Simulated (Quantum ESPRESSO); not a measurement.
# BP (F-43m): thermal conductivity from displaced supercells, part 4 of 5

Wanted: κ(T) of BP with its sensitivity to mesh, solver and scattering.

Quantum ESPRESSO 7.5; DFT LDA, scalar-relativistic, plane waves, GBRV ultrasoft pseudopotentials.

So far. Step 3 (Relaxation): After the last step pw.x solved the final cell once more on a basis chosen for it, which moves the energy without moving the atoms. Step 4 (Ground state at this cell): On a basis chosen for the relaxed cell the pressure is -0.099 GPa, small enough for phonons. The relaxed cell has a = 4.493 Å (conventional setting).

## (5) Zone-centre response

In a polar crystal the Born charges and ε∞ give the long-range dipole term that a finite supercell misses. They are those of this k-mesh and were not tested on a denser one; where the gap is small they converge slowly, and the LO modes with them.

Input file ph.in:

```
phonons
 &inputph
    prefix='x',
    outdir='./tmp',
    fildyn='x.dyn',
    tr2_ph=1.0d-18,
    epsil=.true.,
 /
0.000000000 0.000000000 0.000000000
```

Input file scf.in:

```
 &control
    calculation='scf',
    prefix='x',
    outdir='./tmp',
    pseudo_dir='./pseudo',
    tprnfor=.true.,
    tstress=.true.,
 /
 &system
    ibrav=0,
    nat=2,
    ntyp=2,
    ecutwfc=40.0,
    ecutrho=240.0,
    occupations='fixed',
    nbnd=6,
 /
 &electrons
    conv_thr=1.0d-12,
    mixing_beta=0.7,
    electron_maxstep=100,
 /
ATOMIC_SPECIES
 B      10.8100  B.upf
 P      30.9738  P.upf
CELL_PARAMETERS angstrom
     0.000000000    2.247000000    2.247000000
     2.247000000    0.000000000    2.247000000
     2.247000000    2.247000000    0.000000000
ATOMIC_POSITIONS crystal
 B      0.000000000   0.000000000   0.000000000
 P      0.250000000   0.250000000   0.250000000
K_POINTS automatic
 12 12 12 0 0 0
```

Command:

```bash
OMP_NUM_THREADS=1 mpirun -n 8 ph.x -nk 8 -in ph.in > ph.out
```

Output:

```text
[banner, memory and clock lines left out]
Program PHONON v.7.5

     ./tmp/x.save/

     IMPORTANT: XC functional enforced from input :
     Exchange-correlation= PZ
                           (   1   1   0   0   0   0   0)
     Any further DFT definition will be discarded
     Please, verify this is what you really want

     G-vector sticks info

     Reading collected, re-writing distributed wavefunctions in ./tmp/

     Number and degeneracy of irreps per q-point
       N         xq(1)         xq(2)         xq(3)   N irreps
       1   0.000000000   0.000000000   0.000000000       2
        3   3

     Calculation of q =    0.0000000   0.0000000   0.0000000

     phonons

     bravais-lattice index     =            0
     lattice parameter (alat)  =       6.0051  a.u.
     unit-cell volume          =     153.1214 (a.u.)^3
     number of atoms/cell      =            2
     number of atomic types    =            2
     kinetic-energy cut-off    =      40.0000  Ry
     charge density cut-off    =     240.0000  Ry
     convergence threshold     =      1.0E-18
     beta                      =       0.7000
     number of iterations used =            4
     Exchange-correlation= PZ
                           (   1   1   0   0   0   0   0)

     celldm(1)=    6.00505  celldm(2)=    0.00000  celldm(3)=    0.00000
     celldm(4)=    0.00000  celldm(5)=    0.00000  celldm(6)=    0.00000

     crystal axes: (cart. coord. in units of alat)
               a(1) = (  0.0000  0.7071  0.7071 )
               a(2) = (  0.7071  0.0000  0.7071 )
               a(3) = (  0.7071  0.7071  0.0000 )

     reciprocal axes: (cart. coord. in units 2 pi/alat)
               b(1) = ( -0.7071  0.7071  0.7071 )
               b(2) = (  0.7071 -0.7071  0.7071 )
               b(3) = (  0.7071  0.7071 -0.7071 )

     Atoms inside the unit cell:

     Cartesian axes

     site n.  atom      mass           positions (alat units)
        1  B      10.8100   tau(    1) = (    0.00000    0.00000    0.00000  )
        2  P      30.9738   tau(    2) = (    0.35355    0.35355    0.35355  )

     Computing dynamical matrix for
                    q = (   0.0000000   0.0000000   0.0000000 )

     25 Sym.Ops. (with q -> -q+G )

     G cutoff =  219.2226  (   9577 G-vectors)     FFT grid: ( 30, 30, 30)
     G cutoff =  146.1484  (   5209 G-vectors)  smooth grid: ( 25, 25, 25)
     number of k points=    72
                       cart. coord. in units 2pi/alat
        k(    1) = (   0.0000000   0.0000000   0.0000000), wk =   0.0011574
        k(    2) = (   0.0589256   0.0589256  -0.0589256), wk =   0.0092593
        k(    3) = (   0.1178511   0.1178511  -0.1178511), wk =   0.0092593
        k(    4) = (   0.1767767   0.1767767  -0.1767767), wk =   0.0092593
        k(    5) = (   0.2357023   0.2357023  -0.2357023), wk =   0.0092593
        k(    6) = (   0.2946278   0.2946278  -0.2946278), wk =   0.0092593
        k(    7) = (  -0.3535534  -0.3535534   0.3535534), wk =   0.0046296
        k(    8) = (   0.1178511   0.0000000  -0.0000000), wk =   0.0069444
        k(    9) = (   0.1767767   0.0589256  -0.0589256), wk =   0.0277778
        k(   10) = (   0.2357023   0.1178511  -0.1178511), wk =   0.0277778
        k(   11) = (   0.2946278   0.1767767  -0.1767767), wk =   0.0277778
        k(   12) = (   0.3535534   0.2357023  -0.2357023), wk =   0.0277778
        k(   13) = (  -0.2946278  -0.4124790   0.4124790), wk =   0.0277778
        k(   14) = (  -0.2357023  -0.3535534   0.3535534), wk =   0.0277778
        k(   15) = (  -0.1767767  -0.2946278   0.2946278), wk =   0.0277778
        k(   16) = (  -0.1178511  -0.2357023   0.2357023), wk =   0.0277778
[...]
k(   65) = (  -0.2357023  -0.4714045   0.7071068), wk =   0.0277778
        k(   66) = (  -0.1767767  -0.4124790   0.6481812), wk =   0.0555556
        k(   67) = (  -0.1178511  -0.3535534   0.5892557), wk =   0.0277778
        k(   68) = (  -0.1178511  -0.4714045   0.7071068), wk =   0.0277778
        k(   69) = (  -0.0589256  -0.4124790   0.6481812), wk =   0.0555556
        k(   70) = (   0.0000000  -0.3535534   0.5892557), wk =   0.0277778
        k(   71) = (  -0.7071068   0.2357023   0.0000000), wk =   0.0138889
        k(   72) = (  -0.7071068   0.3535534   0.0000000), wk =   0.0069444

     PseudoPot. # 1 for B  read from file:
     ./pseudo/B.upf
     Pseudo is Ultrasoft + core correction, Zval =  3.0
     Using radial grid of  781 points,  4 beta functions with:
                l(1) =   0
                l(2) =   0
                l(3) =   1
                l(4) =   1
     Q(r) pseudized with  8 coefficients,  rinner =    1.100   1.100   1.100

     PseudoPot. # 2 for P  read from file:
     ./pseudo/P.upf
     Pseudo is Ultrasoft + core correction, Zval =  5.0
     Using radial grid of  903 points,  6 beta functions with:
                l(1) =   0
                l(2) =   0
                l(3) =   1
                l(4) =   1
                l(5) =   2
                l(6) =   2
     Q(r) pseudized with  8 coefficients,  rinner =    1.300   1.300   1.300
                                                       1.300   1.300

     Mode symmetry, T_d (-43m)  point group:

     Electric field:
     Dielectric constant
     Born effective charges as d Force / d E

     Atomic displacements:
     There are    2 irreducible representations

     Representation     1      3 modes -  To be done

     Representation     2      3 modes -  To be done

     Alpha used in Ewald sum =   2.5000

     Electric Fields Calculation

      thresh= 1.000E-02 alpha_mix =  0.700 |ddv_scf|^2 =  1.977E-07

      thresh= 4.447E-05 alpha_mix =  0.700 |ddv_scf|^2 =  3.178E-09

      thresh= 5.637E-06 alpha_mix =  0.700 |ddv_scf|^2 =  8.284E-11

      thresh= 9.102E-07 alpha_mix =  0.700 |ddv_scf|^2 =  2.690E-13

      thresh= 5.186E-08 alpha_mix =  0.700 |ddv_scf|^2 =  1.474E-14

      thresh= 1.214E-08 alpha_mix =  0.700 |ddv_scf|^2 =  4.491E-17

      thresh= 6.702E-10 alpha_mix =  0.700 |ddv_scf|^2 =  9.032E-19

     End of electric fields calculation

          Dielectric constant in cartesian axis

          (       9.214100942       0.000000000      -0.000000000 )
          (       0.000000000       9.214100942      -0.000000000 )
          (       0.000000000      -0.000000000       9.214100942 )

          Effective charges (d Force / dE) in cartesian axis without acoustic sum rule applied (asr)

           atom    1  B     Mean Z*:       -0.62669
      Ex  (       -0.62669       -0.00000       -0.00000 )
      Ey  (       -0.00000       -0.62669        0.00000 )
      Ez  (        0.00000        0.00000       -0.62669 )
           atom    2  P     Mean Z*:        0.62363
      Ex  (        0.62363       -0.00000        0.00000 )
      Ey  (        0.00000        0.62363       -0.00000 )
      Ez  (        0.00000       -0.00000        0.62363 )

          Effective charges Sum: Mean:       -0.00306
             -0.00306       -0.00000        0.00000
             -0.00000       -0.00306       -0.00000
              0.00000       -0.00000       -0.00306

          Effective charges (d Force / dE) in cartesian axis with asr applied:
           atom    1  B     Mean Z*:       -0.62516
      E*x (       -0.62516       -0.00000       -0.00000 )
      E*y (       -0.00000       -0.62516        0.00000 )
      E*z (       -0.00000        0.00000       -0.62516 )
           atom    2  P     Mean Z*:        0.62516
      E*x (        0.62516        0.00000        0.00000 )
      E*y (        0.00000        0.62516       -0.00000 )
      E*z (        0.00000       -0.00000        0.62516 )

     Representation #   1 modes #   1   2   3

     Self-consistent Calculation

      thresh= 1.000E-02 alpha_mix =  0.700 |ddv_scf|^2 =  6.789E-08

      thresh= 2.606E-05 alpha_mix =  0.700 |ddv_scf|^2 =  2.529E-09

      thresh= 5.029E-06 alpha_mix =  0.700 |ddv_scf|^2 =  1.576E-10

      thresh= 1.255E-06 alpha_mix =  0.700 |ddv_scf|^2 =  2.422E-13

      thresh= 4.922E-08 alpha_mix =  0.700 |ddv_scf|^2 =  1.001E-14

      thresh= 1.001E-08 alpha_mix =  0.700 |ddv_scf|^2 =  3.235E-17

      thresh= 5.688E-10 alpha_mix =  0.700 |ddv_scf|^2 =  1.302E-18

      thresh= 1.141E-10 alpha_mix =  0.700 |ddv_scf|^2 =  1.233E-20

     End of self-consistent calculation

     Convergence has been achieved

     Representation #   2 modes #   4   5   6

     Self-consistent Calculation

      thresh= 1.000E-02 alpha_mix =  0.700 |ddv_scf|^2 =  7.446E-08

      thresh= 2.729E-05 alpha_mix =  0.700 |ddv_scf|^2 =  1.231E-09

      thresh= 3.509E-06 alpha_mix =  0.700 |ddv_scf|^2 =  9.460E-11

      thresh= 9.726E-07 alpha_mix =  0.700 |ddv_scf|^2 =  1.316E-13

      thresh= 3.628E-08 alpha_mix =  0.700 |ddv_scf|^2 =  4.192E-15

      thresh= 6.475E-09 alpha_mix =  0.700 |ddv_scf|^2 =  1.765E-17

      thresh= 4.201E-10 alpha_mix =  0.700 |ddv_scf|^2 =  8.446E-19

     End of self-consistent calculation

     Convergence has been achieved

     Number of q in the star =    1
     List of q in the star:
          1   0.000000000   0.000000000   0.000000000

          Dielectric constant in cartesian axis

          (       9.214100942       0.000000000      -0.000000000 )
          (       0.000000000       9.214100942      -0.000000000 )
          (       0.000000000      -0.000000000       9.214100942 )

          Effective charges (d Force / dE) in cartesian axis without acoustic sum rule applied (asr)

           atom    1  B     Mean Z*:       -0.62669
      Ex  (       -0.62669       -0.00000       -0.00000 )
      Ey  (       -0.00000       -0.62669        0.00000 )
      Ez  (        0.00000        0.00000       -0.62669 )
           atom    2  P     Mean Z*:        0.62363
      Ex  (        0.62363       -0.00000        0.00000 )
      Ey  (        0.00000        0.62363       -0.00000 )
      Ez  (        0.00000       -0.00000        0.62363 )

          Effective charges Sum: Mean:       -0.00306
             -0.00306       -0.00000        0.00000
             -0.00000       -0.00306       -0.00000
              0.00000       -0.00000       -0.00306

          Effective charges (d Force / dE) in cartesian axis with asr applied:
           atom    1  B     Mean Z*:       -0.62516
      E*x (       -0.62516       -0.00000       -0.00000 )
      E*y (       -0.00000       -0.62516        0.00000 )
      E*z (       -0.00000        0.00000       -0.62516 )
           atom    2  P     Mean Z*:        0.62516
      E*x (        0.62516        0.00000        0.00000 )
      E*y (        0.00000        0.62516       -0.00000 )
      E*z (        0.00000       -0.00000        0.62516 )

     Diagonalizing the dynamical matrix

     q = (    0.000000000   0.000000000   0.000000000 )

 **************************************************************************
     freq (    1) =      -0.158981 [THz] =      -5.303049 [cm-1]
     freq (    2) =      -0.158981 [THz] =      -5.303049 [cm-1]
     freq (    3) =      -0.158981 [THz] =      -5.303049 [cm-1]
     freq (    4) =      24.583209 [THz] =     820.007591 [cm-1]
     freq (    5) =      24.583209 [THz] =     820.007591 [cm-1]
     freq (    6) =      24.583209 [THz] =     820.007591 [cm-1]
 **************************************************************************

     Mode symmetry, T_d (-43m)  point group:

     freq (   1-   3) =         -5.3  [cm-1]   --> T_2  G_15 P_4   I+R
     freq (   4-   6) =        820.0  [cm-1]   --> T_2  G_15 P_4   I+R
```

Elapsed: 12 s, on 8 MPI ranks of Arm Neoverse V2, shared host; 97 s of CPU time.

Numbers from this step:

```
Γ frequencies : -5.3, -5.3, -5.3, 820.0, 820.0, 820.0 cm⁻¹ (negative: imaginary)
Γ symmetry    : T_2 G_15 P_4 I+R, T_2 G_15 P_4 I+R, T_2 G_15 P_4 I+R, T_2 G_15 P_4 I+R, T_2 G_15 P_4 I+R, T_2 G_15 P_4 I+R
```

ε∞:

```
9.21 0.00 0.00
0.00 9.21 0.00
0.00 0.00 9.21
```

Born charge (rows field, columns displacement), before the sum rule (e), principal values of the symmetric part by kind of site:

```tsv
atom	atoms with these values	low	middle	high	mean
B1	1	-0.6267	-0.6267	-0.6267	-0.6267
P2	1	0.6236	0.6236	0.6236	0.6236
```

In full for P2:

```
0.6236 0.0000 0.0000
0.0000 0.6236 0.0000
0.0000 0.0000 0.6236
```

The Born charges sum to zero within 0.0031 e; the rest is removed before use. Acoustic frequencies in this log differ from zero by the error of the sum rule, which ph.x does not impose.

(Part 4 of 5 ends here.)

[Logs are printed without paths, hosts, clocks, repeated set-up lines and the standing remarks that a program may print on its own settings, such as how far it seeks lower states.]

[Hosts, paths, dates, database ids (printed as entryN), source tags and the programs' standing remarks are cut or masked in the printed files.]

[A step with changed settings may run another functional than the one named; its input shows which.]

[Of the runs on displaced cells, only some may be shown.]
